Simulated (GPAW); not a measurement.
**KF (Carobbiite): changed settings of a GW run in GPAW**

What do changed inputs do to GW on KF (Carobbiite)?

Calculated with GPAW 26.7.0; PBE and many-body steps on it, plane waves.

### 1. Set-up

The structure is cubic, space group Fm-3m (No. 225). Conventional cell: a = 5.344 Å, b = 5.344 Å, c = 5.344 Å, α = 90.00°, β = 90.00°, γ = 90.00°. Nearest to K lie 6 F at 2.67 Å. F has 6 K at 2.67 Å nearest. Farther neighbours and most contacts between anions are not listed.

As a file:

```
K F
1.0
     0.00000    2.67185    2.67185
     2.67185    0.00000    2.67185
     2.67185    2.67185    0.00000
K F
1 1
Cartesian
  0.0000 0.0000 0.0000
  2.6719 2.6719 2.6719
```

The cell and positions come from the Crystallography Open Database and are kept as given unless a step says otherwise.

### 2. Base

This step: GPAW 26.7.0; G0W0 on PBE, plane waves, PAW.

Now the one-shot GW correction: screening in the RPA, then the self-energy of the levels asked for.

Input file run.py:

```python
import json
import numpy as np
from gpaw.mpi import world
from gpaw.response.g0w0 import G0W0

gw = G0W0('full.gpw',
    filename='gw',
    kpts=[0],
    bands=(6, 10),
    ecut=175,
    nbands=200,
    integrate_gamma='WS',
    mpa={'npoles': 4, 'wrange': [0, 40], 'varpi': 20.0, 'eta0': 0.01, 'eta_rest': 1.0, 'alpha': 1})
gw.calculate()
res = {mode: {k: v for k, v in r.items() if k != 'sigma_eskwn'}
       for mode, r in gw.all_results.items()}

if world.rank == 0:
    with open('result.json', 'w') as f:
        json.dump(res, f, default=lambda x: x.tolist())
```

On the command line:

```
$ mpirun -n 4 gpaw python run.py
```

Numbers of over 12 decimals in the logs are rounded to 6 here.

Output:

```text
Using integrator: PointIntegrator
FrequencyGridDescriptor(from 0.000+0.010j to 40.000+20.000j eV, 8 points)
Nonperiodic BCs:  [False False False]
Using integrator: PointIntegrator
FrequencyGridDescriptor(from 0.000+0.010j to 40.000+20.000j eV, 8 points)
Nonperiodic BCs:  [False False False]
  ___  _ _ _
 |   || | | |
 | | || | | |
 |__ ||_____|
 |___|

BZ k-points: Symmetries present (total): 48

  [... matrices ...]
216 k-points: 6 x 6 x 6 Monkhorst-Pack grid + [1/12,1/12,1/12]
16 k-points in the irreducible part of the Brillouin zone
       k-points in crystal coordinates                weights
   0:     0.00000000    0.00000000    0.00000000          1/216
   1:     0.16666667    0.16666667    0.00000000          6/216
   2:     0.16666667    0.16666667    0.16666667          8/216
   3:     0.33333333    0.16666667    0.16666667         12/216
   4:     0.33333333    0.33333333   -0.33333333         12/216
   5:     0.33333333    0.33333333    0.00000000          6/216
   6:     0.33333333    0.33333333    0.16666667         24/216
   7:     0.33333333    0.33333333    0.33333333          8/216
   8:     0.50000000    0.33333333   -0.33333333         24/216
   9:     0.50000000    0.33333333   -0.16666667         12/216
          ...
  15:     0.50000000    0.50000000    0.50000000          4/216

Distributing spins, k-points and bands (1 x 1 x 4) over 4 processes
Number of blocks: 1

Quasi particle states:
k-points (IBZ indices): [0]
Band range: (6, 10)
  [... matrices ...]
Computational parameters:
Plane wave cut-off: 175 eV
Number of bands: 200
Coulomb cutoff: None
Broadening: 0.1 eV

fxc modes: GW
Kernel: RPA
Using multipole approximation:
  Number of poles: 4
  Energy range: Re(E[-1]) = 1.470 Hartree
  Imaginary range: Im(E[-1]) = 0.735 Hartree
  Imaginary shift: Im(E[1]) = 0.037 Hartree
  Imaginary Origin shift: Im(E[0])= 0.000 Hartree
Summing all q:

Calculating screened Coulomb potential
No Coulomb truncation
FrequencyGridDescriptor(from 0.000+0.010j to 40.000+20.000j eV, 8 points)
Removing empty qpoint cache files...

Calculating chi0 body with:
    Ground state adapter containing:
    Number of spins: 1
    Number of kpoints: 216
    Number of irreducible kpoints: 16
    Number of completely occupied states: 8
    Number of partially occupied states: 8
    Occupied states memory: 1.6875 M / cpu

    Linear response parametrization:
    q_c: [1.3877787807814457e-17, 1.3877787807814457e-17, 1.3877787807814457e-17]
    Number of frequency points: 8
    Planewave cutoff: 175.0
    Number of bands: 200
    Number of planewaves: 181
    Broadening (eta): 1e-06
    comm.size: 4
    kncomm.size: 4
    blockcomm.size: 1

    Memory estimate of potentially large arrays:
        chi0_wGG: 3.999146 M / cpu
Integrating chi0 body.

Symmetries of q_c:
    Direct symmetries (Uq -> q): 48
    Indirect symmetries (TUq -> q): 0
In total 48 allowed symmetries.

  [... matrices ...]
16 groups of equivalent kpoints. 92.592593% reduction.

Integral kind: response function
Integrating chi0 head and wings.

Symmetries of q_c:
    Direct symmetries (Uq -> q): 48
    Indirect symmetries (TUq -> q): 0
In total 48 allowed symmetries.

  [... matrices ...]
16 groups of equivalent kpoints. 92.592593% reduction.

Integral kind: response function wings

Calculating chi0 body with:
    Ground state adapter containing:
    Number of spins: 1
    Number of kpoints: 216
    Number of irreducible kpoints: 16
    Number of completely occupied states: 8
    Number of partially occupied states: 8
[... the further q-points ...]

Results:
f:      Occupation numbers
eps:     KS-eigenvalues [eV]
vxc:     KS vxc [eV]
exx:     Exact exchange [eV]
sigma:   Self-energies [eV]
dsigma:  Self-energy derivatives
Z:       Renormalization factors
qp:      QP-energies [eV]

k-point 0 (0): (0.000, 0.000, 0.000)                GW
band       f     eps     vxc     exx   sigma  dsigma       Z      qp
                                                                   GW
   6   1.000  -0.351 -23.011 -30.632   4.850  -0.289   0.776  -2.502
   7   1.000  -0.351 -23.011 -30.632   4.850  -0.289   0.776  -2.502
   8   0.000   5.830  -8.812  -4.829  -2.806  -0.121   0.892   6.880
   9   0.000  10.304 -11.318  -5.387  -3.098  -0.138   0.879  12.794
```

Elapsed: 5.8 min, on 4 MPI ranks of Arm Neoverse V1, shared host; peak memory 1.4 GiB.

This step gave:

- G0W0 gap on the points computed: 9.382 eV
- least direct G0W0 gap on the computed points: 9.382 eV
- Z at the valence top: 0.7760
- Z at the conduction bottom: 0.8920
- starting gap on the mesh: 6.182 eV
- k of the valence top: 0, 0, 0
- k of the conduction bottom: 0, 0, 0

The gap on the mesh goes from 6.18 eV to 9.38 eV, a correction of +3.20 eV.

### 3. Number of poles

run.py: that of step 2 with these lines changed.

```diff
@@ -12,3 +12,3 @@
     integrate_gamma='WS',
-    mpa={'npoles': 4, 'wrange': [0, 40], 'varpi': 20.0, 'eta0': 0.01, 'eta_rest': 1.0, 'alpha': 1})
+    mpa={'npoles': 3, 'wrange': [0, 30], 'varpi': 20.0, 'eta0': 0.01, 'eta_rest': 1.0, 'alpha': 1})
 gw.calculate()
```

On the command line:

```
$ mpirun -n 4 gpaw python run.py
```

Output:

```text
Using integrator: PointIntegrator
FrequencyGridDescriptor(from 0.000+0.010j to 30.000+20.000j eV, 6 points)
Nonperiodic BCs:  [False False False]
Using integrator: PointIntegrator
FrequencyGridDescriptor(from 0.000+0.010j to 30.000+20.000j eV, 6 points)
Nonperiodic BCs:  [False False False]
  ___  _ _ _
 |   || | | |
 | | || | | |
 |__ ||_____|
 |___|

BZ k-points: Symmetries present (total): 48

  [... matrices ...]
216 k-points: 6 x 6 x 6 Monkhorst-Pack grid + [1/12,1/12,1/12]
16 k-points in the irreducible part of the Brillouin zone
       k-points in crystal coordinates                weights
   0:     0.00000000    0.00000000    0.00000000          1/216
   1:     0.16666667    0.16666667    0.00000000          6/216
   2:     0.16666667    0.16666667    0.16666667          8/216
[...]
9:     0.50000000    0.33333333   -0.16666667         12/216
          ...
  15:     0.50000000    0.50000000    0.50000000          4/216

Distributing spins, k-points and bands (1 x 1 x 4) over 4 processes
Number of blocks: 1

Quasi particle states:
k-points (IBZ indices): [0]
Band range: (6, 10)
  [... matrices ...]
Computational parameters:
Plane wave cut-off: 175 eV
Number of bands: 200
Coulomb cutoff: None
Broadening: 0.1 eV

fxc modes: GW
Kernel: RPA
Using multipole approximation:
  Number of poles: 3
  Energy range: Re(E[-1]) = 1.102 Hartree
  Imaginary range: Im(E[-1]) = 0.735 Hartree
  Imaginary shift: Im(E[1]) = 0.037 Hartree
  Imaginary Origin shift: Im(E[0])= 0.000 Hartree
Summing all q:

Calculating screened Coulomb potential
No Coulomb truncation
FrequencyGridDescriptor(from 0.000+0.010j to 30.000+20.000j eV, 6 points)
Removing empty qpoint cache files...

Calculating chi0 body with:
    Ground state adapter containing:
    Number of spins: 1
    Number of kpoints: 216
    Number of irreducible kpoints: 16
    Number of completely occupied states: 8
    Number of partially occupied states: 8
    Occupied states memory: 1.6875 M / cpu

    Linear response parametrization:
    q_c: [1.3877787807814457e-17, 1.3877787807814457e-17, 1.3877787807814457e-17]
    Number of frequency points: 6
    Planewave cutoff: 175.0
    Number of bands: 200
    Number of planewaves: 181
    Broadening (eta): 1e-06
    comm.size: 4
    kncomm.size: 4
    blockcomm.size: 1

    Memory estimate of potentially large arrays:
        chi0_wGG: 2.999359 M / cpu
Integrating chi0 body.

Symmetries of q_c:
    Direct symmetries (Uq -> q): 48
    Indirect symmetries (TUq -> q): 0
In total 48 allowed symmetries.

  [... matrices ...]
16 groups of equivalent kpoints. 92.592593% reduction.

Integral kind: response function
Integrating chi0 head and wings.

Symmetries of q_c:
    Direct symmetries (Uq -> q): 48
    Indirect symmetries (TUq -> q): 0
In total 48 allowed symmetries.

  [... matrices ...]
16 groups of equivalent kpoints. 92.592593% reduction.

Integral kind: response function wings

Calculating chi0 body with:
    Ground state adapter containing:
    Number of spins: 1
    Number of kpoints: 216
    Number of irreducible kpoints: 16
    Number of completely occupied states: 8
    Number of partially occupied states: 8
[... the further q-points ...]

Results:
f:      Occupation numbers
eps:     KS-eigenvalues [eV]
vxc:     KS vxc [eV]
exx:     Exact exchange [eV]
sigma:   Self-energies [eV]
dsigma:  Self-energy derivatives
Z:       Renormalization factors
qp:      QP-energies [eV]

k-point 0 (0): (0.000, 0.000, 0.000)                GW
band       f     eps     vxc     exx   sigma  dsigma       Z      qp
                                                                   GW
   6   1.000  -0.351 -23.011 -30.632   5.088  -0.344   0.744  -2.237
   7   1.000  -0.351 -23.011 -30.632   5.088  -0.344   0.744  -2.237
   8   0.000   5.830  -8.812  -4.829  -2.772  -0.135   0.881   6.898
   9   0.000  10.304 -11.318  -5.387  -3.021  -0.154   0.867  12.827
```

The job ended after 5.1 min (4 MPI ranks; peak memory 1.4 GiB).

This step gave:

```
G0W0 gap on the points computed              : 9.134 eV
least direct G0W0 gap on the computed points : 9.134 eV
Z at the valence top                         : 0.7442
Z at the conduction bottom                   : 0.8813
starting gap on the mesh                     : 6.182 eV
k of the valence top                         : 0, 0, 0
k of the conduction bottom                   : 0, 0, 0
```

Against G0W0 in GPAW (6×6×6 mesh, 200 bands, screening to 175 eV, multipole), the gap moves by −0.248 eV.

### 4. Side by side

Times are wall times on 4 MPI ranks of Arm Neoverse V1, shared host, good to a factor of about two.

```tsv
run	mesh	bands	screening cutoff (eV)	DFT gap (eV)	gap on the mesh (eV)	direct (eV)	time
base	6×6×6	200	175	6.182	9.382	9.382	5.8 min
number of poles	6×6×6	200	175	6.182	9.134	9.134	5.1 min
```

### 5. What came out

| Property | Result |
| --- | --- |
| base | 9.382 eV |
| number of poles | 9.134 eV |
| known limits | not at the basis limit |

**Reading.** Number of poles: −0.248 eV against base. Bands and cutoff are finite, so the gap is not at the basis limit. The miss can reach some tenths of an eV and take either sign; the mesh is an error of its own. These stock PAW sets were not made for GW. In the G0W0 runs levels were corrected at 1 k point alone, so a gap called «on the mesh» is the least over those, and an edge elsewhere would be missed.

[Paths, hosts, dates, memory and timing lines, banners, echoed tables and standing remarks are left out of the program output.]

[Logs are printed without paths, hosts, clocks, repeated set-up lines and the standing remarks that a program may print on its own settings, such as how far it seeks lower states.]

[Runs of the session that timed out or met a known fault of the program may be left out.]

[Hosts, paths, dates, database ids (printed as entryN), source tags and the programs' standing remarks are cut or masked in the printed files.]
